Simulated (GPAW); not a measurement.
# Core-hole calculation of the S K edge in ZnS (F-43m), part 2 of 2

How does the S K edge of ZnS (F-43m) move when the bonds are compressed or stretched?

GPAW 26.7.0; X-ray absorption from dipole matrix elements to empty bands, plane-wave PAW LDA.

So far. Step 8 (Spectrum with FCH, S atom 2): The scaled spectrum changes by 3 % r.m.s. The highest intensity below 16 eV goes from 2.9 eV (1.97) to 2.8 eV (1.89). Step 10 (Spectrum with FCH, S atom 2): Against the first run the r.m.s. difference is 3 %. The highest intensity below 16 eV goes from 2.9 eV (1.97) to 2.9 eV (2.06).

The database entry behind the starting cell differs from later determinations by our own check (about 0.1 % short), so it need not match the best structure at ambient conditions.

## (12) Spectrum with FCH, S atom 2

Changed against the first core-hole run: volume scale from 1 to 1.06.

Input file xas.py:

```python
import numpy as np
from ase import Atoms
from ase.parallel import parprint, paropen
from gpaw import GPAW, PW, FermiDirac, Mixer, MixerDif, setup_paths
from gpaw.test import gen
setup_paths.insert(0, '.')
gen('S', name='fch1s', xcname='LDA', corehole=(1, 0, 1), write_xml=True)
from gpaw.mpi import world
world.barrier()

atoms = Atoms('Zn4S4',
    cell=[[0, -5.50998769, 0],
     [-5.50998769, 0, 0],
     [0, 0, -5.50998769]],
    scaled_positions=[[0.25, 0.25, 0.25],
     [0.75, 0.25, 0.75],
     [0.25, 0.75, 0.75],
     [0.75, 0.75, 0.25],
     [0, 0, 0],
     [0.5, 0, 0.5],
     [0, 0.5, 0.5],
     [0.5, 0.5, 0]],
    pbc=True)
atoms.calc = calc = GPAW(legacy_gpaw=True, mode=PW(430, force_complex_dtype=True), xc='LDA', setups={4: 'fch1s'},
    kpts={'size': (3, 3, 3), 'gamma': True}, occupations=FermiDirac(0.02),
    charge=0, mixer=Mixer(0.1, 5, 50), maxiter=150,
    convergence={'density': 0.0001, 'eigenstates': 1e-6}, txt='scf.txt')
energy = atoms.get_potential_energy() + calc.get_reference_energy()
ef = calc.get_fermi_level()
out = dict(energy=energy, fermi=ef, forces=atoms.get_forces().tolist())
parprint(f'all-electron energy {energy:.4f} eV, Fermi level {ef:.4f} eV')
ev = np.array([[calc.get_eigenvalues(k, s) for k in range(len(calc.get_ibz_k_points()))] for s in range(calc.get_number_of_spins())])
out['homo'], out['lumo'], out['counts'] = ev[ev < ef].max(), ev[ev > ef].min(), sorted(set((ev < ef).sum((0, 2)).tolist()))
out['filled'] = (ev[:, 0] < ef).sum(1).tolist()

from ase.units import Ha
from gpaw.xas import dipole_matrix_elements
nb = int(calc.get_number_of_electrons() / 2) + 102
top, nb = nb, nb + 8 + nb // 12
nscf = calc.fixed_density(kpts={'size': (5, 5, 5), 'gamma': True}, nbands=nb,
    convergence={'bands': top, 'eigenstates': 5e-3}, maxiter=60, txt='nscf.txt')
cell = atoms.cell.array
ops = [cell.T @ U.T @ np.linalg.inv(cell.T) for U in nscf.wfs.kd.symmetry.op_scc]
filled = [36]  # bands filled in the ground state, by spin
E = np.arange(-6, 34, 0.1)
fwhm = np.interp(E, [4, 25], [0.9, 3.5])
Y, X, zero, highest = 0, 0, 1e9, 1e9
for spin in range(nscf.get_number_of_spins()):
    wfs = nscf.wfs
    mine = wfs.bd.get_slice()  # this rank's bands
    A = dipole_matrix_elements(wfs.setups[4])
    eps = np.zeros((wfs.kd.nibzkpts, nb))
    d = np.zeros((3, A.shape[1], wfs.kd.nibzkpts, nb), complex)
    for kpt in wfs.kpt_u:
        if kpt.s == spin and 4 in kpt.P_ani:
            eps[kpt.k, mine] = kpt.eps_n * Ha
            d[:, :, kpt.k, mine] = (kpt.weight * wfs.nspins / 2) ** 0.5 * np.inner(A, kpt.P_ani[4])
    world.sum(eps)
    world.sum(d)
    T = np.einsum('amkn,bmkn->abkn', d, d.conj()).real
    T = sum(np.einsum('ai,ijkn,bj->abkn', R, T, R) for R in ops) / len(ops)
    empty = np.ones_like(eps, bool) & (np.arange(nb) >= filled[spin])
    zero, highest = min(zero, eps[empty].min()), min(highest, eps[:, top - 1].min())
    lines = [(eps, T, empty)] if spin == 0 else lines + [(eps, T, empty)]
for eps, T, empty in lines:
    f = np.einsum('aakn->akn', T).reshape(3, -1)
    x = eps.ravel() - zero
    w = np.interp(x, E, fwhm) / 2.35482
    g = np.exp(-0.5 * ((E[:, None] - x) / w) ** 2) / (w * (2 * np.pi) ** 0.5)
    Y = Y + (f * empty.ravel()) @ g.T
    X = X + (f * ~empty.ravel()) @ g.T
out.update(E=E.round(2).tolist(), xas=Y.tolist(), xes=X.tolist(), zero=zero, valid=highest - zero, nk=len(eps), nb=nb)
for i in range(0, len(E), 10):
    parprint(f'{E[i]:7.2f}', *(f'{v:10.3e}' for v in Y[:, i]))
import json
with paropen('out.json', 'w') as f:
    json.dump(out, f)
```

The run is started by

```
> OMP_NUM_THREADS=1 mpirun -n 4 gpaw python xas.py
```

Run time: 26 s. Hardware: 4 MPI ranks of Arm Neoverse V2, shared host; peak memory 0.25 GiB.

```
E (eV)  first run  this run
  -2.0       0.00      0.00
  -1.0       0.00      0.00
   0.0       0.01      0.01
   1.0       0.24      0.22
   2.0       1.33      1.29
   3.0       1.95      2.14
   4.0       1.73      1.49
   5.0       1.10      1.21
   6.0       1.52      1.53
   7.0       1.54      1.53
   8.0       1.24      1.30
   9.0       0.82      0.83
  10.0       0.59      0.55
  11.0       0.45      0.41
  12.0       0.60      0.61
  13.0       0.87      0.90
  14.0       1.05      1.08
  15.0       1.10      1.14
  16.0       1.12      1.13
  17.0       0.99      0.92
  18.0       0.75      0.71
  19.0       0.65      0.66
  20.0       0.65      0.69
  21.0       0.68      0.71
  22.0       0.70      0.73
  23.0       0.70      0.73
  24.0       0.70      0.75
  25.0       0.74      0.85
  26.0       0.88      1.02
  27.0       1.07      1.15
  28.0       1.18      1.16
  29.0       1.15      1.05
  30.0       1.02      0.92
  31.0       0.88      0.83
```

The scaled spectrum changes by 6 % r.m.s. The highest intensity below 16 eV goes from 2.9 eV (1.97) to 3.0 eV (2.14).

The photon energy of the zero moves by -0.32 eV.

## (13) The volumes side by side

```
volume  nearest distance (Å)  shift of the zero (eV)  maximum 1 (eV above own zero)  maximum 2 (eV above own zero)  maximum 3 (eV above own zero)
  0.94                 2.292                   +0.34                            2.7                            6.5                           16.2
  0.97                 2.316                   +0.17                            2.8                            6.5                           16.0
     1                 2.340                   +0.00                            2.9                            6.5                           15.8
  1.03                 2.363                   -0.16                            2.9                            6.4                           15.6
  1.06                 2.386                   -0.32                            3.0                            6.4                           15.5
```

The curves, each shifted by its zero's change so that they share one photon-energy axis, counted from the zero at V × 1:

```
E (eV)  V × 0.94  V × 0.97  V × 1  V × 1.03  V × 1.06
  -2.0      0.00      0.00   0.00      0.00      0.00
  -1.0      0.00      0.00   0.00      0.00      0.00
   0.0      0.00      0.00   0.01      0.02      0.03
   1.0      0.12      0.17   0.24      0.32      0.43
   2.0      0.93      1.15   1.33      1.47      1.60
   3.0      1.80      1.89   1.95      1.96      1.92
   4.0      1.79      1.80   1.73      1.62      1.51
   5.0      1.32      1.18   1.10      1.09      1.13
   6.0      1.32      1.42   1.52      1.59      1.62
   7.0      1.62      1.58   1.54      1.50      1.48
   8.0      1.34      1.30   1.24      1.17      1.10
   9.0      0.87      0.84   0.82      0.80      0.76
  10.0      0.72      0.66   0.59      0.52      0.46
  11.0      0.50      0.47   0.45      0.44      0.45
  12.0      0.55      0.57   0.60      0.65      0.70
  13.0      0.75      0.81   0.87      0.93      0.98
  14.0      0.99      1.03   1.05      1.08      1.10
  15.0      1.05      1.07   1.10      1.13      1.15
  16.0      1.07      1.10   1.12      1.11      1.08
  17.0      1.07      1.04   0.99      0.91      0.84
  18.0      0.90      0.82   0.75      0.70      0.68
  19.0      0.70      0.66   0.65      0.65      0.67
  20.0      0.63      0.64   0.65      0.67      0.70
  21.0      0.63      0.65   0.68      0.70      0.72
  22.0      0.65      0.68   0.70      0.72      0.73
  23.0      0.67      0.69   0.70      0.72      0.73
  24.0      0.67      0.68   0.70      0.73      0.77
  25.0      0.66      0.69   0.74      0.81      0.90
  26.0      0.70      0.78   0.88      0.99      1.08
  27.0      0.84      0.96   1.07      1.14      1.17
  28.0      1.04      1.14   1.18      1.17      1.13
  29.0      1.18      1.19   1.15      1.08      1.01
  30.0      1.18      1.11   1.02      0.94      0.88
  31.0      1.06      0.96   0.88      0.83      0.82
```

## (14) Results

```
absorber and edge                               : S K, atom 2 of the ground-state input (counted from 1)
surroundings                                    : 4 Zn at 2.34 Å (tetrahedral, site symmetry -43m)
highest intensity below 16 eV                   : 2.9 eV above the zero, height 1.97
photon energy of the zero, with the added terms : 2457.2 eV (raw 2474.0 eV; LDA puts this hole about 9 eV below PBE, itself good to a few eV)
```

In words: From V × 0.94 to V × 1.06 the nearest distance grows by 0.094 Å and the zero moves by -0.66 eV. Above their own zero, the maxima move from 2.7 to 3.0 eV, from 6.5 to 6.4 eV and from 16.2 to 15.5 eV. The one highest in energy moves most, in the direction that the rule ΔE·R² ≈ constant for scattering resonances gives. The S K edge of atom 2, with 4 Zn at 2.34 Å (tetrahedral, site symmetry -43m), has its highest intensity of the first 16 eV at 2.9 eV above the zero, near 2460 eV in photon energy (LDA puts this hole about 9 eV below PBE, itself good to a few eV), 2.0 times the mean level of the first 20 eV (Gaussian full width 0.9 eV up to 4 eV, rising linearly to 3.5 eV at 25 eV). The holes are only 5.4 Å apart, so the shape is probably not converged with cell size; no larger cell was run here. The mesh is coarse (0.23 Å⁻¹ between points), so small maxima may be mesh ripples. Lifetime broadening is put in by hand, and intensities beyond about 20 eV depend on it and on the partial waves; weight that the partial waves miss at high energy is lost. The structure is a published determination, not relaxed.

[Logs are printed without paths, hosts, clocks, repeated set-up lines and the standing remarks that a program may print on its own settings, such as how far it seeks lower states.]

[Hosts, paths, dates, database ids (printed as entryN), source tags and the programs' standing remarks are cut or masked in the printed files.]

[Lists of maxima count a maximum above −3 eV only where it reaches 4 % of the highest in the window and stands out from its surroundings by 2 % of it (1.5 % where it reaches 55 %); shoulders and weaker maxima are passed over, and of the rest the first, up to two pre-edge ones and the few strongest are named.]
